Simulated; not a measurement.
# Li_Zn (+1) in a 72-atom cell of ZnO (P6_3mc), part 2 of 2

How does the lattice of ZnO (P6_3mc) respond to Li_Zn at charge +1, and which states lie at the filling edge? The model is a cell of 72 host atoms with 1 Zn taken out and 1 Li put in.

Plane-wave PAW DFT, r2SCAN; relaxation and single points of a defect supercell at fixed charge in a uniform background.

So far: The structure; Relaxation, r2SCAN.

### Step 3. Single point on the relaxed structure

Level of this step: plane-wave PAW DFT, r2SCAN; single point of a charged defect supercell on the structure relaxed with r2SCAN; PAW set soft_1.

The relaxed structure is kept and the sampling changed to a 2×2×2 shifted mesh. This run also reports how far each state near the gap is spread.

The sampling is now a 2×2×2 shifted mesh.

Input file qp1.point/input.yaml:

```yaml
crystal:
  checkpoint: "../qp1.relax.run"
  host: checkpoint
total_charge: 1
basis:
  ecutwfc: 500
  xc_grid: 2
hamiltonian:
  xc: r2scan
  pseudopotentials: { kind: paw, paw: { folder: soft_1 } }
kpoints:
  mp_grid: { grid: [2, 2, 2], shift: [0.5, 0.5, 0.5] }
scf:
  occupations: { method: fermi_dirac, width: 0.01 }
  max_iter: 100
output:
  forces: true
  eigenvalues: true
  charged_corrections:
    epsilon: [5.3, 5.3, 5.34]
    static_epsilon: [10.07, 10.07, 10.93]
    defect_position: [0.444444, 0.555556, 0.500209]
  eigenstates: { localisation: true }
  populations: true
  band_densities: [{ bands: [v1, v1] }, { bands: [c1, c1] }]
  write_density: true
  write_potential: true
  volumetric_format: npy
  elf: true
checkpoint:
  read: "../qp1.relax.run"
  write: "../qp1.point.run"
  compress: false
  write_wavefunctions: false
  write_every: 100000
```

The run is started by

```sh
> dft run input.yaml --threads 4 --pin off --max-ram 15073MiB --backend cpu --events-out ev --progress --plain --runs-dir out
```

Numbers of over 12 decimals in the logs are rounded to 6 here.

The program printed:

```text
[...]
crystal.checkpoint: the structure is that of <dir>, a `relax` run, at its step 4: its result, under r2scan at a charge of 1 e; 72 atoms read, 0 with a starting moment; crystal.structure_sha256 for this input is
[...]
Crystal: 72 atoms, lattice volume = 850.248 Å³
Basis set: ecut = 500 eV, 21561 PW (Γ), exchange–correlation on 144×144×160 points (8 copies of the dense FFT grid, shifted against one another)
Bands: 391, of which v1, the nominal top of the filled ones, is band 319 counted from 1 (318 counted from 0)
Symmetry: 1 space group operations
[...]
k-points: 4 of 8 (time reversal used)
[...]
Stability of the state it starts from, as read at its close in the unpolarized treatment: not read negative (Ritz values of 1 − χ₀K, real part plus size of imaginary part, from 1.0 to 1.1, by its mixing steps under no symmetry)
[...]
SCF iter  11: F=-137102.824561 eV  HF=-137102.824561 eV  |F-HF|=5.25e-8  |Δ(HF+E_count)|=   2.90e-8  Δρ=2.32e-6  dr2=5.77e-8  dr2_τ=1.09e-9  ethr=1.57e-11  ⟨swp⟩=8.0  Hψ=9328  notcnv=0
SCF 1 converged in 11 iterations: F = -137102.824561 eV  dr2 = 5.77e-8
[...]
SCF converged after 11 iterations
Free energy (F): -137102.824561 eV
[...]
Internal energy: -137102.816722 eV  (E = F + TS)
E sigma→0 (E₀):  -137102.820641 eV
Entropy (-TS):   -0.007840 eV (-0.109 meV/atom)
Fermi energy:    6.503667 eV
[...]
--- Forces (eV/Å), atoms counted from 1 ---
  atom   1  Zn     0.03998596    -0.00910755    -0.00800404
  atom   2  Zn     0.00119818     0.01204295     0.00391264
  [... 6 atoms left out ...]
  atom   9  Zn     0.02071700    -0.00012418    -0.00647779
  [... 1 atom left out ...]
  atom  11  O      0.02560261    -0.05153221     0.02158306
  [... 1 atom left out ...]
  atom  13  Zn    -0.00453106     0.02408523     0.00863025
  [... 19 atoms left out ...]
  atom  33  Zn     0.06286536    -0.01883015     0.01007952
  [... 1 atom left out ...]
  atom  35  O     -0.03501584     0.01831199     0.00731721
  [... 1 atom left out ...]
  atom  37  Zn     0.00892366    -0.00379632    -0.02006156
  atom  38  Li     0.05147174    -0.02622135    -0.03495913
  [... 1 atom left out ...]
  atom  40  O     -0.02159687     0.00484950     0.01943958
  [... 2 atoms left out ...]
  atom  43  O      0.05364107     0.00923372     0.00742654
  [... 1 atom left out ...]
  atom  45  Zn    -0.02592659     0.00707563     0.01612774
  [... 27 atoms left out ...]
  max |Σ_I F_I| component: 1.83e-2 eV/Å
[...]
F Makov-Payne    = n/a  (the rows are of the electrons' constant alone; dft place-levels tells what screens the charge)
[...]
--- Band table (eV) ---
[...]
[... further k-points left out ...]
--- Löwdin populations: 72 sites ---
  site symbol       q [e]
     0     Zn     10.5076
     1     Zn     10.5068
  [... 6 atoms left out ...]
     8     Zn     10.5020
  [... 1 atom left out ...]
    10      O      7.2639
  [... 1 atom left out ...]
    12     Zn     10.4996
  [... 19 atoms left out ...]
    32     Zn     10.5017
  [... 1 atom left out ...]
    34      O      7.2614
  [... 1 atom left out ...]
    36     Zn     10.4994
    37     Li      2.3042
  [... 1 atom left out ...]
    39      O      7.2671
  [... 2 atoms left out ...]
    42      O      7.2635
  [... 1 atom left out ...]
    44     Zn     10.4996
  [... 27 atoms left out ...]
  spilling = 0.009003 (of n_electrons = 638.000000)
--- Band densities, each state counted as filled ---
  window                                       electrons  max residual (eV)  cut levels
  bands: [v1, v1]                               2.000000             9.3e-9           0
  bands: [c1, c1]                               2.000000             1.8e-5           0
```

Wall time 3.1 min (4 threads of Arm Neoverse V2, shared host); peak memory 7.3 GiB; 12 min of CPU time.

Under r2SCAN at a 2×2×2 shifted mesh the largest force component on this structure is 0.06 eV/Å.

States next to the filling edge at the first k-point, on the run's own zero (eigenstates.tsv). The participation number counts the atoms that a state is spread over, of 72; bands count from 0.

| spin | band | energy (eV) | occupation | participation | largest share on | share |
| --- | --- | --- | --- | --- | --- | --- |
| both | 314 | 6.239 | 2.00 | 58.4 | O40 | 0.04 |
| both | 315 | 6.252 | 2.00 | 46.1 | O40 | 0.04 |
| both | 316 | 6.262 | 2.00 | 57.7 | O35 | 0.03 |
| both | 317 | 6.282 | 2.00 | 54.3 | O11 | 0.04 |
| both | 318 | 6.414 | 2.00 | 55.9 | O40 | 0.04 |
| both | 319 | 6.485 | 1.73 | 56.6 | O35 | 0.04 |
| both | 320 | 9.397 | 0.00 | 70.4 | O55 | 0.02 |
| both | 321 | 10.236 | 0.00 | 59.0 | O63 | 0.02 |
| both | 322 | 10.319 | 0.00 | 58.2 | Zn34 | 0.03 |
| both | 323 | 10.565 | 0.00 | 68.1 | O55 | 0.02 |
| both | 324 | 11.157 | 0.00 | 56.6 | O27 | 0.03 |

Valence electrons by atom (Löwdin), nearest atoms first, with the excess over far atoms of the same element, which can also hold differences between inequivalent host sites (the log counts sites from 0):

| atom | distance from the centre (Å) | electrons | excess |
| --- | --- | --- | --- |
| Li38 | 0.01 | 2.304 | - |
| O11 | 1.98 | 7.264 | -0.027 |
| O43 | 1.98 | 7.263 | -0.027 |
| O40 | 1.99 | 7.267 | -0.024 |
| O35 | 1.99 | 7.261 | -0.029 |
| Zn45 | 3.16 | 10.500 | -0.007 |
| Zn13 | 3.16 | 10.500 | -0.007 |
| Zn33 | 3.16 | 10.502 | -0.005 |

Electrostatic potential energy in the ac plane at fractional y = 0.556, through the centre, with atoms of Zn and O and Li within 0.45 Å of it. With pseudopotentials it is smooth inside the atoms' cores, unlike the true potential.

Ten even steps from '_' (-49 eV) to '@' (12 eV), each cell a mean:
```
%%==____..**@@@@@@%%==____..**@@@@@@%%==____::**@@@@@@
@@%%++++**%%@@@@@@@@##++==**%%@@@@@@@@%%++++**%%@@@@@@
@@@@@@@@@@@@@@@@@@@@@@@@@@@@@@@@@@@@@@@@@@@@@@@@@@@@@@
@@@@@@@@@@@@@@@@@@@@@@@@@@@@@@@@@@@@@@@@@@@@@@@@@@@@@@
@@@@@@@@@@@@@@@@@@@@@@@@@@@@@@@@@@@@@@@@@@@@@@@@@@@@@@
@@@@%%%%@@@@%%##%%@@@@%%%%@@@@%%##%%@@@@%%%%@@@@%%##%%
@@##----++@@@@%%%%@@##--::++%%%%%%%%@@##--::++%%@@%%%%
@@**::::==%%@@@@@@@@##--::==%%@@@@@@@@**--..==%%@@@@@@
@@@@**++##@@@@@@@@@@@@****%%@@@@@@@@@@@@**++##@@@@@@@@
@@@@%%%%%%@@@@@@@@@@@@@@@@@@@@@@@@@@@@@@%%%%%%@@@@@@@@
@@**--::==##@@@@@@@@@@##**%%@@@@@@@@@@**--::==%%@@@@@@
%%==______++@@@@@@@@##==--**%%@@@@@@%%--____..**@@@@@@
%%==..__..**@@@@@@@@%%++==**@@@@@@@@%%==____::##@@@@@@
@@%%++==**%%@@@@@@@@@@%%%%@@@@@@@@@@@@##++==**@@@@@@@@
@@@@@@@@@@@@@@@@@@@@@@@@@@@@@@@@@@@@@@@@@@@@@@@@@@@@@@
@@@@@@@@@@@@@@@@@@@@@@@@@@@@@@@@@@@@@@@@@@@@@@@@@@@@@@
@@@@@@@@@@@@@@%%@@@@@@@@@@@@@@@@%%@@@@@@@@@@@@@@@@%%@@
@@@@%%%%@@@@%%##%%@@@@%%%%@@@@%%##%%@@@@%%%%@@@@%%##%%
@@##----++@@@@%%%%@@##==--++%%@@%%%%@@##----++%%@@%%%%
@@**::..==%%@@@@@@@@**::..==%%@@@@@@@@**::..==%%@@@@@@
@@@@**++##@@@@@@@@@@@@**++##@@@@@@@@@@@@**++##@@@@@@@@
@@@@%%##%%@@@@@@@@@@@@%%%%%%@@@@@@@@@@@@%%##%%@@@@@@@@
@@**--::==%%@@@@@@@@**--::==%%@@@@@@@@**--::==%%@@@@@@
%%--______++@@@@@@%%--____..++@@@@@@%%--____..**@@@@@@
```
Columns run along a (9.7 Å; values clipped at the 3rd and 97th percentile), rows up along c (10.4 Å). Atoms in or near the plane, at fractional coordinates: Zn at (0.11, 0.00), O at (0.11, 0.19), Zn at (0.11, 0.50), O at (0.11, 0.69), Zn at (0.44, 0.00), O at (0.45, 0.19), Li at (0.44, 0.50), O at (0.44, 0.69), Zn at (0.78, 0.00), O at (0.78, 0.19), Zn at (0.77, 0.50), O at (0.78, 0.69).

Valence density in the ac plane at fractional y = 0.556, through the centre, with atoms of Zn and O and Li within 0.45 Å of it. It is the smooth field of the valence electrons, not physical close to the nuclei.

Ten steps, logarithmic in the rise over the least value, from '0' (0 e/Å³) to '9' (29 e/Å³), each cell a mean:
```
137852111137862111137852111
112321111113321111112321111
000000011000000011000000011
000000000000000000000000000
000000000000000000000000000
113321111113321111112321111
135642111135652111135642111
146652100136652100146652100
124431000024431000124431000
012210000001110000012210000
024541000002310000025531000
138972100015640000148962100
137862111004530111147852111
112321111000000111113321111
000000010000000010000000011
000000000000000000000000000
000000010000000010000000010
112321111112321111112321111
135652111135642111135642111
146652100136652100146652100
124431000124531000124431000
012210000012211000012210000
024531000024531000024531000
148972100148962100148962100
```
Columns run along a (9.7 Å), rows up along c (10.4 Å). Atoms in or near the plane, at fractional coordinates: Zn at (0.11, 0.00), O at (0.11, 0.19), Zn at (0.11, 0.50), O at (0.11, 0.69), Zn at (0.44, 0.00), O at (0.45, 0.19), Li at (0.44, 0.50), O at (0.44, 0.69), Zn at (0.78, 0.00), O at (0.78, 0.19), Zn at (0.77, 0.50), O at (0.78, 0.69).

ELF in the ac plane at fractional y = 0.556, through the centre, with atoms of Zn and O and Li within 0.45 Å of it. It is the smooth field of the valence electrons, not physical close to the nuclei.

Ten even steps from '_' (0.02 × 1e-1) to '@' (9.35 × 1e-1), each cell a mean:
```
..________..--++==..________..::++==..________..--++==
::..........==**++::..........==**++::..........==**++
::____..__..--==--::__....__..--====::____..__..--====
____________......____________......____________......
__..::::::............----::........__..::::::........
..++######--........++##%%##--........++####**--......
--####**%%**......--####**%%**......--####**%%**::....
==%%**++%%##::....==%%**++%%##::....==%%**++%%##::__..
--##%%%%%%++..__..--##%%%%%%**::____--**%%%%%%++::____
..::::--::..______..--++++==::______..::::--::..______
....______....________..::__________....____....______
..________....----..__%%@@==__::--::..________....--::
....______..--++**--__++##::..++**==..________..--++++
::..........==****==..______::++**++::..........==**++
::____......--====::________..--==--::......__..--====
____________......____________......____________......
__..::::::............::::::............::--::........
..++####**--........==####**--........++####**--......
--####**%%**......--######%%**......--####**%%**......
==%%**++####::__..==%%**++####::__..==%%**++%%##::__..
--**%%%%##++::____--##%%%%%%**::____--**%%%%##++::____
..::----::..______..::------::______..::----::..______
....______..______....____....______....______..______
..________....::::..________....::::..________....::::
```
Columns run along a (9.7 Å), rows up along c (10.4 Å). Atoms in or near the plane, at fractional coordinates: Zn at (0.11, 0.00), O at (0.11, 0.19), Zn at (0.11, 0.50), O at (0.11, 0.69), Zn at (0.44, 0.00), O at (0.45, 0.19), Li at (0.44, 0.50), O at (0.44, 0.69), Zn at (0.78, 0.00), O at (0.78, 0.19), Zn at (0.77, 0.50), O at (0.78, 0.69).

From the caveats of place-levels on the r2SCAN run of this state at a 2×2×2 shifted mesh, each cut to its opening words:

- charge +1: it parts from the run at its places by a charge that spreads by about 3.4 Å along one vector (1.5 Å or more is wide), by its potential at epsilon [5.3, 5.3, [...]
- charge +1: a band-filling correction moves a carrier to the host's band edge, which changes its energy by -0.160 eV

### Step 4. Summary of results

| Item | Value |
| --- | --- |
| charge | +1 |
| total moment | none, the run has no spin polarisation |
| energy gained in the first finished relaxation of this state as set up | 1.21 eV, from the randomly displaced start |
| largest displacement from the ideal sites | 0.05 Å |
| neighbours of Li38 | O 1.98, O 1.98, O 1.98, O 2.00, Zn 3.14, Zn 3.15, Zn 3.16, Zn 3.17, Zn 3.17, Zn 3.17, Zn 3.19, Zn 3.19, Zn 3.20, Zn 3.20 Å |
| move of Li38 off its site | 0.02 Å |
| states at the filling edge | filled in part |

**Reading.** At charge +1 the cell relaxes by 1.21 eV from its start (a figure that depends in part on that start) in its first finished relaxation; after the last one (r2SCAN) atoms stand up to 0.05 Å from the ideal sites. place-levels (r2SCAN) holds charge +1 at 0 μB (lowest) and 2 μB (0.07 eV over the lowest), and puts (+1/0) at 0.00 eV (with band filling) above the valence top, with a gap of 1.23 eV. The energy fell by 1.207 eV from the randomly displaced start; against the sites as typed, Zn45 ends farthest off, by 0.05 Å, once the mean shift is taken out. Against a neutral run at the same places, place-levels reads the difference in charge as wide (3.44 Å where it is widest against the cell, wide from 1.46 Å); the carrier so read can be that of either run. Under r2SCAN at a 2×2×2 shifted mesh, some levels at the filling edge are filled in part, under a smearing of 0.01 eV. Under r2SCAN at a 2×2×2 shifted mesh, the place-levels run that reads this state adds a band-filling term of -0.16 eV, which it does where it finds carriers beyond a band edge of the host. Keep in mind: r2SCAN makes the gap too small and tends to spread out bound carriers.

[Logs are printed without paths, hosts, clocks, repeated set-up lines and the standing remarks that a program may print on its own settings, such as how far it seeks lower states.]

[Hosts, paths, dates, database ids (printed as entryN), source tags and the programs' standing remarks are cut or masked in the printed files.]

[A defect's name tells the site on which it was built; relaxed atoms can leave that site.]

[For some hosts the program warned that the k-mesh of the response run may be too coarse for force constants and the static dielectric constant; such warnings are not shown here.]
